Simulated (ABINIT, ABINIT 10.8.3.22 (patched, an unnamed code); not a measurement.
# Li2HN (R3m): one start, several treatments of the self-energy

How much does the gap of Li2HN (R3m) depend on the approximation to the self-energy?

Main program and level: ABINIT 10.8.3.22 (patched build); PBEsol and many-body steps on it, plane waves.

## 1. Starting point

Symmetry: R3m, No. 160, trigonal system. The conventional cell has a = 3.603 Å, b = 3.603 Å, c = 9.097 Å, α = 90.00°, β = 90.00°, γ = 120.00°. Li has 1 H at 1.76 Å and 3 N at 2.09 Å nearest. Nearest to Li lie 4 N at 2.07 to 2.29 Å and 3 H at 2.08 Å. H has 1 N at 1.03 Å and 4 Li at 1.76 to 2.08 Å nearest. Nearest to N lie 1 H at 1.03 Å and 7 Li at 2.07 to 2.29 Å. Farther neighbours and most contacts between anions are not listed.

The cell and positions are those that the Materials Project relaxed with its own functionals (PBE, PBE+U or r2SCAN), kept fixed.

## 2. Empty states on the mesh, 4×4×4 mesh, 91 bands

This step: ABINIT 10.8.3.22 (patched build); DFT, PBEsol, plane waves, norm-conserving pseudopotentials.

The sums over transitions need many empty states on a uniform mesh; this step solves for them.

run.abi reads:

```
acell 3*1.0 Angstrom
rprim 
  1.801550854310 1.040125870694 3.032341226900
  -1.801550854310 1.040125870694 3.032341226900
  0.000000000000 -2.080251741389 3.032341226900
ntypat 3
znucl 3 1 7
natom 4
typat 1 1 2 3
xred 
  0.282210000000 0.282210000000 0.282210000000
  0.747246000000 0.747246000000 0.747246000000
  0.088517000000 0.088517000000 0.088517000000
  0.975026000000 0.975026000000 0.975026000000
pp_dirpath "pseudos"
pseudos "Li.upf, H.upf, N.upf"
ecut 36
ngkpt 4 4 4
nshiftk 1
shiftk 0 0 0
kptopt 1
chksymbreak 0
iscf -2
irdden 1
istwfk *1
nband 91
nbdbuf 8
tolwfr 1e-09
nstep 60
prtvol 0
indata_prefix "in"
outdata_prefix "out"
tmpdata_prefix "tmp"
```

Launch:

```console
> abinit run.abi > log
```

Numbers of over 12 decimals in the logs are rounded to 6 here.

Output:

```text
.Version 10.8.3.22 of ABINIT. v10.8.2 released Aug 2026.

 Symmetries : space group R3 m (#160); Bravais hR (rhombohedral)
[... echo of the input left out ...]
== DATASET  1 ==================================================================
-   mpi_nproc: 1, omp_nthreads: -1 (-1 if OMP is not activated)

--- !DatasetInfo
iteration_state: {dtset: 1, }
dimensions: {natom: 4, nkpt: 13, mband: 91, nsppol: 1, nspinor: 1, nspden: 1, mpw: 2393, }
cutoff_energies: {ecut:  36.0, pawecutdg:  -1.0, }
[...]
3.38784    3.46328    3.47474    3.47474    3.55878    3.55878    3.56822    3.60286
   3.60286    3.61822    3.61822    3.66678    3.68075    3.68075    3.72990    3.72993
   3.73372    3.75151    3.77851
 prteigrs : prtvol=0 or 1, do not print more k-points.

== END DATASET(S) ==============================================================
================================================================================

 -outvars: echo values of variables after computation  --------
            nband          91
             nkpt          13
          spgroup         160
 [... the other variables as echoed above ...]

 Calculation completed.
```

The job ended after 65 s (1 MPI rank of Arm Neoverse V1, shared host; peak memory 0.1 GiB).

Numbers from this step:

- gap: 2.408 eV
- k of the valence top: 0, 0, 0
- k of the conduction bottom: 0, 0, 0
- least direct gap: 2.408 eV
- k points computed: 13
- lowest point of the top converged band, above the valence top: 89.4855 eV

On this mesh the gap is 2.408 eV.

The density comes from a self-consistent run that is not shown.

## 3. Screening, 4×4×4 mesh, 37 bands, screening to 114.3 eV

The RPA dielectric matrix is built and inverted for each q.

This step: RPA screening on PBEsol, plane waves, norm-conserving pseudopotentials.

Edit run.abi of step 2 so:

```diff
@@ -22,10 +22,11 @@
 chksymbreak 0
-iscf -2
-irdden 1
 istwfk *1
-nband 91
-nbdbuf 8
-tolwfr 1e-09
-nstep 60
-prtvol 0
+occopt 1
+irdwfk 1
+optdriver 3
+nband 37
+ecuteps 4.2
+inclvkb 2
+awtr 1
+symchi 1
 indata_prefix "in"
```

Launch:

```console
> abinit run.abi > log
```

Output:

```text
.Version 10.8.3.22 of ABINIT. v10.8.2 released Aug 2026.

 Symmetries : space group R3 m (#160); Bravais hR (rhombohedral)
[... echo of the input left out ...]
== DATASET  1 ==================================================================
-   mpi_nproc: 1, omp_nthreads: -1 (-1 if OMP is not activated)

--- !DatasetInfo
iteration_state: {dtset: 1, }
dimensions: {natom: 4, nkpt: 13, mband: 37, nsppol: 1, nspinor: 1, nspden: 1, mpw: 2393, }
cutoff_energies: {ecut:  36.0, pawecutdg:  -1.0, }
electrons: {nelect:   1.20000000E+01, charge:   0.00000000E+00, occopt:   1.00000000E+00, tsmear:   1.00000000E-02, }

 SCREENING: Calculation of the susceptibility and dielectric matrices

 Based on a program developped by R.W. Godby, V. Olevano, G. Onida, and L. Reining.
 Incorporated in ABINIT by V. Olevano, G.-M. Rignanese, and M. Torrent.
.Using double precision arithmetic ; gwpc =  8

[... cell and pseudopotentials left out ...]
--------------------------------------------------------------------------------

 ==== K-mesh for the wavefunctions ====
 Number of points in the irreducible wedge :    13
[... list of points left out ...]
 Together with  6 symmetry operations and time-reversal symmetry
 yields    64 points in the full Brillouin Zone.

 ==== Q-mesh for the screening function ====
 Number of points in the irreducible wedge :    13
[... list of points left out ...]
 Together with  6 symmetry operations and time-reversal symmetry
 yields    64 points in the full Brillouin Zone.

 setmesh: FFT mesh size selected  =    25x   25x   25
          total number of points  =        15625

 vcoul_init : cutoff-mode = AUXILIARY_FUNCTION
 q-points for optical limit:   1
     1)      0.000010    0.000020    0.000030

- screening: taking advantage of time-reversal symmetry
- Maximum band index for partially occupied states nbvw = 6
- Remaining bands to be divided among processors   nbcw = 31
- Number of bands treated by each node ~31

 Number of electrons calculated from density =   12.0000; Expected =   12.0000
 average of density, n =  0.052158
 r_s =    1.6603
 omega_plasma =   22.0301 [eV]

 calculating chi0 at frequencies [eV] :
  1    0.000000E+00    0.000000E+00
  2    0.000000E+00    2.203013E+01

--------------------------------------------------------------------------------
  q-point number  1        q = ( 0.000000, 0.000000, 0.000000) [r.l.u.]
--------------------------------------------------------------------------------
[... chi0 elements left out ...]
 For q-point:  0.000010 0.000020 0.000030
  dielectric constant =   3.6342
  dielectric constant without local fields =   4.1518

  Average fulfillment of the sum rule on Im[epsilon] for q-point    1 :     50.84  [%]
[... wings left out ...]
  q-point number  2        q = ( 0.250000, 0.000000, 0.000000) [r.l.u.]
--------------------------------------------------------------------------------
[... chi0 elements left out ...]
  Average fulfillment of the sum rule on Im[epsilon] for q-point    2 :     68.56  [%]

 [... 11 further q-points ...]
```

It took 21 s on 1 MPI rank; peak memory 0.19 GiB.

This step gave:

| Item | Value |
| --- | --- |
| ε∞ with local fields, on this mesh, along the program's q direction | 3.634 |
| the same without local fields | 4.152 |
| plasma frequency | 22.03 eV |
| plane waves in the screening matrix | 101 |

Local fields lower ε∞ by 12 %. On a Γ-centred mesh this coarse the value itself is usually too large, while a short band sum pulls it down.

## 4. G0W0, Godby-Needs plasmon pole

The self-energy is evaluated for the states that the input lists, and the levels follow from it, in one-shot runs by the linearised quasiparticle equation.

This step: G0W0 on PBEsol, plane waves, norm-conserving pseudopotentials.

Edit run.abi of step 3 so:

```diff
@@ -25,8 +25,15 @@
 irdwfk 1
-optdriver 3
+optdriver 4
 nband 37
+gwcalctyp 0
+ecutsigx 36
+symsigma 1
+nkptgw 1
+kptgw 
+  0.0000000000 0.0000000000 0.0000000000
+bdgw 
+  5 8
 ecuteps 4.2
-inclvkb 2
-awtr 1
-symchi 1
+irdscr 1
+ppmodel 1
 indata_prefix "in"
```

Launch:

```console
> abinit run.abi > log
```

Output:

```text
.Version 10.8.3.22 of ABINIT. v10.8.2 released Aug 2026.

 Symmetries : space group R3 m (#160); Bravais hR (rhombohedral)
[... echo of the input left out ...]
== DATASET  1 ==================================================================
-   mpi_nproc: 1, omp_nthreads: -1 (-1 if OMP is not activated)

--- !DatasetInfo
iteration_state: {dtset: 1, }
dimensions: {natom: 4, nkpt: 13, mband: 37, nsppol: 1, nspinor: 1, nspden: 1, mpw: 2393, }
cutoff_energies: {ecut:  36.0, pawecutdg:  -1.0, }
electrons: {nelect:   1.20000000E+01, charge:   0.00000000E+00, occopt:   1.00000000E+00, tsmear:   1.00000000E-02, }

 SIGMA: Calculation of the GW corrections

 Based on a program developped by R.W. Godby, V. Olevano, G. Onida, and L. Reining.
 Incorporated in ABINIT by V. Olevano, G.-M. Rignanese, and M. Torrent.
.Using double precision arithmetic ; gwpc =  8

[... cell and pseudopotentials left out ...]
--------------------------------------------------------------------------------

 ==== K-mesh for the wavefunctions ====
 Number of points in the irreducible wedge :    13
[... list of points left out ...]
 Together with  6 symmetry operations and time-reversal symmetry
 yields    64 points in the full Brillouin Zone.

 ==== Q-mesh for screening function ====
 Number of points in the irreducible wedge :    13
[... list of points left out ...]
 Together with  6 symmetry operations and time-reversal symmetry
 yields    64 points in the full Brillouin Zone.

 vcoul_init : cutoff-mode = AUXILIARY_FUNCTION
 q-points for optical limit:   1
     1)      0.000010    0.000020    0.000030
 setmesh: FFT mesh size selected  =    40x   40x   40
          total number of points  =        64000

 Number of electrons calculated from density =   12.0000; Expected =   12.0000
 average of density, n =  0.052158
 r_s =    1.6603
 omega_plasma =   22.0301 [eV]

 === KS Band Gaps ===
  >>>> For spin  1
   Minimum direct gap =   2.4084 [eV], located at k-point      :   0.0000  0.0000  0.0000
   Fundamental gap    =   2.4084 [eV], Top of valence bands at :   0.0000  0.0000  0.0000
                                       Bottom of conduction at :   0.0000  0.0000  0.0000
 SIGMA fundamental parameters:
 PLASMON POLE MODEL  1
 number of plane-waves for SigmaX                 2373
 number of plane-waves for SigmaC and W            101
 number of plane-waves for wavefunctions          2373
 number of bands                                    37
 number of independent spin polarizations            1
 number of spinorial components                      1
 number of k-points in IBZ                          13
 number of q-points in IBZ                          13
 number of symmetry operations                       6
 number of k-points in BZ                           64
 number of q-points in BZ                           64
 number of frequencies for dSigma/dE                 9
 frequency step for dSigma/dE [eV]                0.25
 number of omega for Sigma on real axis              0
 max omega for Sigma on real axis  [eV]           0.00
 zcut for avoiding poles [eV]                     0.10

 EPSILON^-1 parameters (SCR file):
 dimension of the eps^-1 matrix on file            101
 dimension of the eps^-1 matrix used               101
 number of plane-waves for wavefunctions          2373
 number of bands                                    37
 number of q-points in IBZ                          13
 number of frequencies                               2
 number of real frequencies                          1
 number of imag frequencies                          1

 matrix elements of self-energy operator (all in [eV])

 Perturbative Calculation

--- !SelfEnergy_ee
iteration_state: {dtset: 1, }
kpoint     : [   0.000,    0.000,    0.000, ]
spin       : 1
KS_gap     :    2.408
QP_gap     :    3.936
Delta_QP_KS:    1.528
data: !SigmaeeData |
     Band     E0 <VxcDFT>   SigX SigC(E0)      Z dSigC/dE  Sig(E)    E-E0       E
        5   1.344 -15.942 -19.982   3.322   0.772  -0.296 -16.495  -0.554   0.791
        6   1.344 -15.942 -19.982   3.322   0.772  -0.296 -16.495  -0.554   0.791
        7   3.753 -10.253  -5.816  -3.247   0.819  -0.221  -9.279   0.974   4.727
        8   8.129  -9.332  -4.079  -3.695   0.824  -0.213  -8.048   1.284   9.412

== END DATASET(S) ==============================================================
================================================================================

 -outvars: echo values of variables after computation  --------
           etotal      0.0000000000E+00
            nband          37
             nkpt          13
          spgroup         160
 [... the other variables as echoed above ...]

 Calculation completed.
```

It took 3.4 s on 1 MPI rank; peak memory 0.2 GiB.

This step gave:

```yaml
g0w0_gap_on_the_points_computed: 3.936 eV
starting_gap_on_the_mesh: 2.408 eV
k_of_the_valence_top: 0, 0, 0
k_of_the_conduction_bottom: 0, 0, 0
z_at_the_valence_top: 0.772
z_at_the_conduction_bottom: 0.819
least_direct_g0w0_gap_on_the_computed_points: 3.936 eV
```

The gap on the mesh goes from 2.41 eV to 3.94 eV, a correction of +1.53 eV.

## 5. G0W0, von der Linden-Horsch plasmon pole

Edit run.abi of step 4 so:

```diff
@@ -37,3 +37,3 @@
 irdscr 1
-ppmodel 1
+ppmodel 3
 indata_prefix "in"
```

Launch:

```console
> abinit run.abi > log
```

Output:

```text
.Version 10.8.3.22 of ABINIT. v10.8.2 released Aug 2026.

 Symmetries : space group R3 m (#160); Bravais hR (rhombohedral)
[... echo of the input left out ...]
== DATASET  1 ==================================================================
-   mpi_nproc: 1, omp_nthreads: -1 (-1 if OMP is not activated)

--- !DatasetInfo
iteration_state: {dtset: 1, }
dimensions: {natom: 4, nkpt: 13, mband: 37, nsppol: 1, nspinor: 1, nspden: 1, mpw: 2393, }
cutoff_energies: {ecut:  36.0, pawecutdg:  -1.0, }
electrons: {nelect:   1.20000000E+01, charge:   0.00000000E+00, occopt:   1.00000000E+00, tsmear:   1.00000000E-02, }

 SIGMA: Calculation of the GW corrections

 Based on a program developped by R.W. Godby, V. Olevano, G. Onida, and L. Reining.
 Incorporated in ABINIT by V. Olevano, G.-M. Rignanese, and M. Torrent.
.Using double precision arithmetic ; gwpc =  8

[... cell and pseudopotentials left out ...]
--------------------------------------------------------------------------------

 ==== K-mesh for the wavefunctions ====
 Number of points in the irreducible wedge :    13
[... list of points left out ...]
 Together with  6 symmetry operations and time-reversal symmetry
 yields    64 points in the full Brillouin Zone.

 ==== Q-mesh for screening function ====
 Number of points in the irreducible wedge :    13
[... list of points left out ...]
 Together with  6 symmetry operations and time-reversal symmetry
 yields    64 points in the full Brillouin Zone.

 vcoul_init : cutoff-mode = AUXILIARY_FUNCTION
 q-points for optical limit:   1
     1)      0.000010    0.000020    0.000030
 setmesh: FFT mesh size selected  =    40x   40x   40
          total number of points  =        64000

 Number of electrons calculated from density =   12.0000; Expected =   12.0000
[...]
number of k-points in IBZ                          13
 number of q-points in IBZ                          13
 number of symmetry operations                       6
 number of k-points in BZ                           64
 number of q-points in BZ                           64
 number of frequencies for dSigma/dE                 9
 frequency step for dSigma/dE [eV]                0.25
 number of omega for Sigma on real axis              0
 max omega for Sigma on real axis  [eV]           0.00
 zcut for avoiding poles [eV]                     0.10

 EPSILON^-1 parameters (SCR file):
 dimension of the eps^-1 matrix on file            101
 dimension of the eps^-1 matrix used               101
 number of plane-waves for wavefunctions          2373
 number of bands                                    37
 number of q-points in IBZ                          13
 number of frequencies                               2
 number of real frequencies                          1
 number of imag frequencies                          1

 matrix elements of self-energy operator (all in [eV])

 Perturbative Calculation

--- !SelfEnergy_ee
iteration_state: {dtset: 1, }
kpoint     : [   0.000,    0.000,    0.000, ]
spin       : 1
KS_gap     :    2.408
QP_gap     :    4.018
Delta_QP_KS:    1.610
data: !SigmaeeData |
     Band     E0 <VxcDFT>   SigX SigC(E0)      Z dSigC/dE  Sig(E)    E-E0       E
        5   1.344 -15.942 -19.982   3.108   0.848  -0.179 -16.733  -0.791   0.553
        6   1.344 -15.942 -19.982   3.108   0.848  -0.179 -16.733  -0.791   0.553
        7   3.753 -10.253  -5.816  -3.508   0.882  -0.134  -9.434   0.819   4.571
        8   8.129  -9.332  -4.079  -3.945   0.889  -0.125  -8.170   1.162   9.290

== END DATASET(S) ==============================================================
================================================================================

 -outvars: echo values of variables after computation  --------
           etotal      0.0000000000E+00
            nband          37
             nkpt          13
          spgroup         160
 [... the other variables as echoed above ...]

 Calculation completed.
```

It took 2.9 s on 1 MPI rank; peak memory 0.2 GiB.

Numbers from this step:

```yaml
g0w0_gap_on_the_points_computed: 4.018 eV
starting_gap_on_the_mesh: 2.408 eV
k_of_the_valence_top: 0, 0, 0
k_of_the_conduction_bottom: 0, 0, 0
z_at_the_valence_top: 0.848
z_at_the_conduction_bottom: 0.882
least_direct_g0w0_gap_on_the_computed_points: 4.018 eV
```

Against G0W0 in ABINIT (4×4×4 mesh, 37 bands, screening to 114.3 eV, Godby-Needs plasmon pole), the gap moves by +0.082 eV.

## 6. G0W0, Hybertsen-Louie plasmon pole

Edit run.abi of step 5 so:

```diff
@@ -37,3 +37,3 @@
 irdscr 1
-ppmodel 3
+ppmodel 2
 indata_prefix "in"
```

Launch:

```console
> abinit run.abi > log
```

Output:

```text
.Version 10.8.3.22 of ABINIT. v10.8.2 released Aug 2026.

 Symmetries : space group R3 m (#160); Bravais hR (rhombohedral)
[... echo of the input left out ...]
== DATASET  1 ==================================================================
-   mpi_nproc: 1, omp_nthreads: -1 (-1 if OMP is not activated)

--- !DatasetInfo
iteration_state: {dtset: 1, }
dimensions: {natom: 4, nkpt: 13, mband: 37, nsppol: 1, nspinor: 1, nspden: 1, mpw: 2393, }
cutoff_energies: {ecut:  36.0, pawecutdg:  -1.0, }
[...]
6   1.344 -15.942 -19.982   2.938   0.847  -0.181 -16.875  -0.933   0.411
        7   3.753 -10.253  -5.816  -3.494   0.869  -0.151  -9.434   0.819   4.571
        8   8.129  -9.332  -4.079  -3.979   0.870  -0.149  -8.224   1.108   9.236

== END DATASET(S) ==============================================================
================================================================================

 -outvars: echo values of variables after computation  --------
           etotal      0.0000000000E+00
            nband          37
             nkpt          13
          spgroup         160
 [... the other variables as echoed above ...]

 Calculation completed.
```

Wall time 3.9 s (1 MPI rank); peak memory 0.2 GiB.

This step gave:

| Property | Result |
| --- | --- |
| G0W0 gap on the points computed | 4.16 eV |
| starting gap on the mesh | 2.408 eV |
| k of the valence top | 0, 0, 0 |
| k of the conduction bottom | 0, 0, 0 |
| least direct G0W0 gap on the computed points | 4.16 eV |

Against G0W0 in ABINIT (4×4×4 mesh, 37 bands, screening to 114.3 eV, Godby-Needs plasmon pole), the gap moves by +0.224 eV.

## 7. One-shot COHSEX

This step: one-shot COHSEX on PBEsol, plane waves, norm-conserving pseudopotentials.

Edit run.abi of step 6 so:

```diff
@@ -27,3 +27,3 @@
 nband 37
-gwcalctyp 0
+gwcalctyp 7
 ecutsigx 36
@@ -37,3 +37,2 @@
 irdscr 1
-ppmodel 2
 indata_prefix "in"
```

Launch:

```console
> abinit run.abi > log
```

Output:

```text
.Version 10.8.3.22 of ABINIT. v10.8.2 released Aug 2026.

 Symmetries : space group R3 m (#160); Bravais hR (rhombohedral)
[... echo of the input left out ...]
== DATASET  1 ==================================================================
-   mpi_nproc: 1, omp_nthreads: -1 (-1 if OMP is not activated)

--- !DatasetInfo
iteration_state: {dtset: 1, }
dimensions: {natom: 4, nkpt: 13, mband: 37, nsppol: 1, nspinor: 1, nspden: 1, mpw: 2393, }
cutoff_energies: {ecut:  36.0, pawecutdg:  -1.0, }
[...]
6   1.344 -15.942 -19.982   0.975   1.000   0.000 -19.007  -3.065  -1.720
        7   3.753 -10.253  -5.816  -4.445   1.000   0.000 -10.261  -0.008   3.744
        8   8.129  -9.332  -4.079  -4.986   1.000   0.000  -9.066   0.266   8.394

== END DATASET(S) ==============================================================
================================================================================

 -outvars: echo values of variables after computation  --------
           etotal      0.0000000000E+00
            nband          37
             nkpt          13
          spgroup         160
 [... the other variables as echoed above ...]

 Calculation completed.
```

It took 2.3 s on 1 MPI rank; peak memory 0.17 GiB.

This step gave:

```
quasiparticle gap on the points computed              : 5.464 eV
starting gap on the mesh                              : 2.408 eV
k of the valence top                                  : 0, 0, 0
k of the conduction bottom                            : 0, 0, 0
least direct quasiparticle gap on the computed points : 5.464 eV
```

Against G0W0 in ABINIT (4×4×4 mesh, 37 bands, screening to 114.3 eV, Godby-Needs plasmon pole), the gap moves by +1.528 eV.

(Continued in part 2 of 2.)

[Paths, hosts, dates, memory and timing lines, banners, echoed tables and standing remarks are left out of the program output.]

[Logs are printed without paths, hosts, clocks, repeated set-up lines and the standing remarks that a program may print on its own settings, such as how far it seeks lower states.]

[Runs of the session that timed out or met a known fault of the program may be left out.]

[Hosts, paths, dates, database ids (printed as entryN), source tags and the programs' standing remarks are cut or masked in the printed files.]

[G0W0 gaps are taken among the corrected bands and points alone; a level outside them can change the order at an edge.]

[Where the unnamed code stands beside ABINIT at settings called matched, ABINIT's density can come from a denser mesh and the files from another edition; pairs whose starting gaps differed by over 0.03 eV were left out, so agreement reads better than it is.]
